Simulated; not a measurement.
# In_Al (−1) in a 72-atom cell of AlN (P6_3mc), part 3 of 3

Wanted: the geometry of In_Al at charge −1 in AlN (P6_3mc), and the states that it brings. We take a cell of 72 host atoms with 1 Al taken out and 1 In put in.

Plane-wave PAW DFT, r2SCAN and HSE06; relaxation and single points of a defect supercell at fixed charge in a uniform background.

So far. Step 4 (Single point on the relaxed structure): Under HSE06 at one point at (¼, ¼, ¼), the highest filled state is spin up, spread over 10 of 72 atoms, and the lowest empty one, 1.43 eV above it, is spin down, spread over 15 of 72 atoms.

### Step 4. Single point on the relaxed structure (continued)

Level of this step: plane-wave PAW DFT, HSE06; single point of a supercell at fixed charge in a uniform background; PAW set soft_1.

Spin density in the ac plane at fractional y = 0.556, through the centre, with atoms of Al and N and In within 0.45 Å of it.

Ten even steps from '_' (-0.01 e/Å³) to '@' (0.20 e/Å³), each cell a mean:
```
____________________________________________________
____________________________________________________
____________________________________________________
______________________......________________________
______________________..::....______________________
______________________::::..________________________
________..__________--@@++..________________________
______::..__________--@@##::________________________
______..____........__....__________________________
__________..::::--::..______________________________
__________..::----::..______________________________
__________....::::..________________________________
________________....________________________________
____________________..______________________________
____________________________________________________
____________________________________________________
____________________________________________________
____________________________________________________
____________________________________________________
____________________________________________________
____________________________________________________
____________________________________________________
____________________________________________________
____________________________________________________
```
Columns run along a (9.3 Å), rows up along c (10.0 Å). Atoms in or near the plane, at fractional coordinates: Al at (0.12, 0.50), N at (0.11, 0.19), Al at (0.11, 0.00), N at (0.11, 0.69), In at (0.43, 0.50), N at (0.44, 0.19), Al at (0.44, 0.99), N at (0.45, 0.73), Al at (0.78, 0.50), N at (0.78, 0.19), Al at (0.78, 0.00), N at (0.78, 0.69).

Electrostatic potential energy in the ac plane at fractional y = 0.556, through the centre, with atoms of Al and N and In within 0.45 Å of it. With pseudopotentials it is smooth inside the atoms' cores, unlike the true potential.

Values in eV, 13 rows by 16 columns, each cell a mean:
```
  0   0  -1   3   9   5  -2   2  -2   8   8  -2   0  -3   6   9
  9   6   6   9  10  10   7   5   8  10  10   9   6   8  10  10
  8   9   9   7   2   6   3  -4   6   4   3   8   9   9   5   3
  3 -24 -21   4   1   5 -17 -33  -6   4   4  -4 -27 -11   4   1
  7 -15 -13   8  10   9   4  -2   8  10  10   1 -20  -5   9   9
  4  -2  -2   4  10   0 -18 -19  -2   9   9   0  -1  -1   8  10
 -1   6   6  -1   8  -8 -27 -27 -11   8   7  -3  10   0   4   9
  7  -1   0   7  10   6  -7  -8   5  10  10   4  -2   1   9  10
  9  10  10  10   9   9  10  10  10   8   8  10  10  10   8   7
  5  -2   0   6   0   5   3  -3   6   0   1   5  -6   2   3  -1
  3 -30 -26   5   5   7 -20 -32  -3   6   6  -6 -33 -16   7   6
  8  -5  -2   9  10  10   1  -5   7  10  10   5  -5   2   9  10
 -2   3   1   1   9   4  -1   4  -3   8   8  -3   6  -2   4   9
```
Columns run along a (9.3 Å; values clipped at the 3rd and 97th percentile), rows up along c (10.0 Å). Atoms in or near the plane, at fractional coordinates: Al at (0.12, 0.50), N at (0.11, 0.19), Al at (0.11, 0.00), N at (0.11, 0.69), In at (0.43, 0.50), N at (0.44, 0.19), Al at (0.44, 0.99), N at (0.45, 0.73), Al at (0.78, 0.50), N at (0.78, 0.19), Al at (0.78, 0.00), N at (0.78, 0.69).

Valence density in the ac plane at fractional y = 0.556, through the centre, with atoms of Al and N and In within 0.45 Å of it. It is the smooth field of the valence electrons, not physical close to the nuclei.

Values in units of 1e0 e/Å³, 13 rows by 16 columns, each cell a mean:
```
0.3 0.1 0.1 0.4 0.5 0.4 0.2 0.1 0.2 0.4 0.4 0.3 0.1 0.2 0.4 0.5
0.2 0.1 0.1 0.2 0.2 0.2 0.2 0.2 0.2 0.2 0.2 0.1 0.1 0.1 0.2 0.3
0.2 0.4 0.4 0.2 0.1 0.3 0.8 1.2 0.6 0.2 0.1 0.3 0.4 0.3 0.2 0.1
0.7 2.5 2.3 0.6 0.2 0.4 2.1 3.2 1.4 0.3 0.3 1.2 2.7 1.7 0.4 0.2
0.5 2.0 1.8 0.4 0.1 0.2 0.7 1.0 0.4 0.1 0.2 0.9 2.3 1.3 0.3 0.1
0.2 0.3 0.3 0.2 0.2 0.5 2.6 2.8 0.6 0.1 0.1 0.2 0.3 0.3 0.1 0.1
0.3 0.1 0.1 0.2 0.3 1.0 6.1 6.6 1.3 0.3 0.3 0.2 0.1 0.2 0.4 0.4
0.3 0.1 0.1 0.3 0.3 0.3 0.9 0.9 0.3 0.3 0.4 0.2 0.1 0.2 0.4 0.4
0.1 0.1 0.1 0.1 0.1 0.1 0.1 0.1 0.1 0.2 0.2 0.1 0.1 0.1 0.2 0.2
0.4 1.1 1.0 0.3 0.1 0.3 0.8 1.2 0.5 0.2 0.2 0.6 1.4 0.9 0.3 0.2
0.8 3.0 2.6 0.6 0.2 0.5 2.2 3.1 1.2 0.2 0.3 1.3 3.2 2.0 0.4 0.2
0.3 1.0 0.9 0.3 0.1 0.2 0.7 1.1 0.4 0.1 0.1 0.4 1.0 0.6 0.2 0.1
0.2 0.1 0.1 0.2 0.2 0.2 0.1 0.1 0.2 0.2 0.2 0.2 0.1 0.1 0.2 0.2
```
Columns run along a (9.3 Å), rows up along c (10.0 Å). Atoms in or near the plane, at fractional coordinates: Al at (0.12, 0.50), N at (0.11, 0.19), Al at (0.11, 0.00), N at (0.11, 0.69), In at (0.43, 0.50), N at (0.44, 0.19), Al at (0.44, 0.99), N at (0.45, 0.73), Al at (0.78, 0.50), N at (0.78, 0.19), Al at (0.78, 0.00), N at (0.78, 0.69).

### Step 5. Outcome

| Item | Value |
| --- | --- |
| charge | −1 |
| total moment | 1.00 μB, locked in the input |
| energy gained in the first finished relaxation of this state as set up | 4.69 eV, from the randomly displaced start |
| largest displacement from the ideal sites (HSE06) | 0.36 Å, counted against the far atoms |
| neighbours of In34 (HSE06) | N 2.15, N 2.15, N 2.15, N 2.22, Al 2.93, Al 2.93 Å |
| move of In34 off its site | 0.17 Å |
| highest filled state at the first k-point | spin up, spread over 10 of 72 atoms |
| lowest empty state at the first k-point | 1.43 eV above it, spin down, spread over 15 of 72 atoms |
| largest moment in an atom's sphere | 0.10 μB on N40, 2.3 Å from the centre; 2 others come within a tenth of that |
| largest contact hyperfine coupling | 3438 MHz (115In, In34) |

**Reading.** At charge −1 the cell relaxes by 4.69 eV from its start (a figure that depends in part on that start) in its first finished relaxation; after the last one (HSE06) atoms stand up to 0.36 Å from the ideal sites; at the first k-point the highest filled state is spread over 10 of 72 atoms and the lowest empty one lies 1.43 eV above it. The energy fell by 4.695 eV from the randomly displaced start; against the sites as typed, N40 ends farthest off, by 0.37 Å, once the mean shift is taken out. Keep in mind: one k-point off the zone centre stands for the whole zone; spin–orbit coupling, which can matter with heavy atoms, is left out.

Wall times in the study that this comes from, which may hold more runs than are used here, on shared hosts:

| run | level | formula | atoms | charge | k-mesh | cutoff | hardware | runs | wall time |
| --- | --- | --- | --- | --- | --- | --- | --- | --- | --- |
| relaxation of atoms | r2SCAN, spin-polarised | Al35InN36 | 72 | -1 to +1 | 1×1×1 | 500 eV | 8 threads of Arm Neoverse V2 | 2 | 93 s to 3.2 min each |
| relaxation of atoms | r2SCAN | Al35InN36 | 72 | 0 | 1×1×1 | 500 eV | 8 threads of Arm Neoverse V2 | 1 | 32 s |
| write-host-input (post-processing) | – | AlN | 4 | 0 | – | – | 8 threads of Arm Neoverse V2 | 2 | 0.44 to 1.9 s each |
| relaxation of atoms | r2SCAN | AlN | 8 | 0 | 3×3×1 | 500 eV | 8 threads of Arm Neoverse V2 | 1 | 1.4 s |
| relaxation of atoms | HSE06, spin-polarised | Al35InN36 | 72 | -1 to +1 | 1×1×1 | 420 eV | 8 threads of Arm Neoverse V2 | 2 | 4.1 to 12 min each |
| relaxation of atoms | HSE06 | Al35InN36 | 72 | 0 | 1×1×1 | 420 eV | 8 threads of Arm Neoverse V2 | 1 | 1.8 min |
| relaxation of atoms | HSE06 | AlN | 36 | 0 | 1×1×2 | 420 eV | 8 threads of Arm Neoverse V2 | 1 | 32 s |
| SCF and fields at the nuclei, from a saved state | HSE06, spin-polarised | Al35InN36 | 72 | -1 to +1 | 1×1×1 | 420 eV | 8 threads of Arm Neoverse V2 | 2 | 100 s to 1.8 min each |
| SCF, from a saved state | HSE06 | Al35InN36 | 72 | 0 | 1×1×1 | 420 eV | 8 threads of Arm Neoverse V2 | 1 | 46 s |
| SCF | HSE06 | AlN | 36 | 0 | 1×1×1 to 1×1×2 | 420 eV | 8 threads of Arm Neoverse V2 | 2 | 6.4 to 21 s each |
| cell relaxation | r2SCAN | AlN | 4 | 0 | 10×10×6 | 500 eV | 4 threads of Arm Neoverse V1 | 1 | 6.7 s |
| DFPT phonons | PBEsol | AlN | 4 | 0 | 9×9×5 | 420 eV | 4 threads of Arm Neoverse V1 | 1 | 24 s |
| relaxation of atoms | r2SCAN | AlN | 72 | 0 | 1×1×1 | 500 eV | 8 threads of Arm Neoverse V2 | 1 | 19 s |

Each time is that of one step. Some steps read the files of earlier runs, which need not all be listed here.

[Logs are printed without paths, hosts, clocks, repeated set-up lines and the standing remarks that a program may print on its own settings, such as how far it seeks lower states.]

[Hosts, paths, dates, database ids (printed as entryN), source tags and the programs' standing remarks are cut or masked in the printed files.]

[A defect's name tells the site on which it was built; relaxed atoms can leave that site.]

[For some hosts the program warned that the k-mesh of the response run may be too coarse for force constants and the static dielectric constant; such warnings are not shown here.]
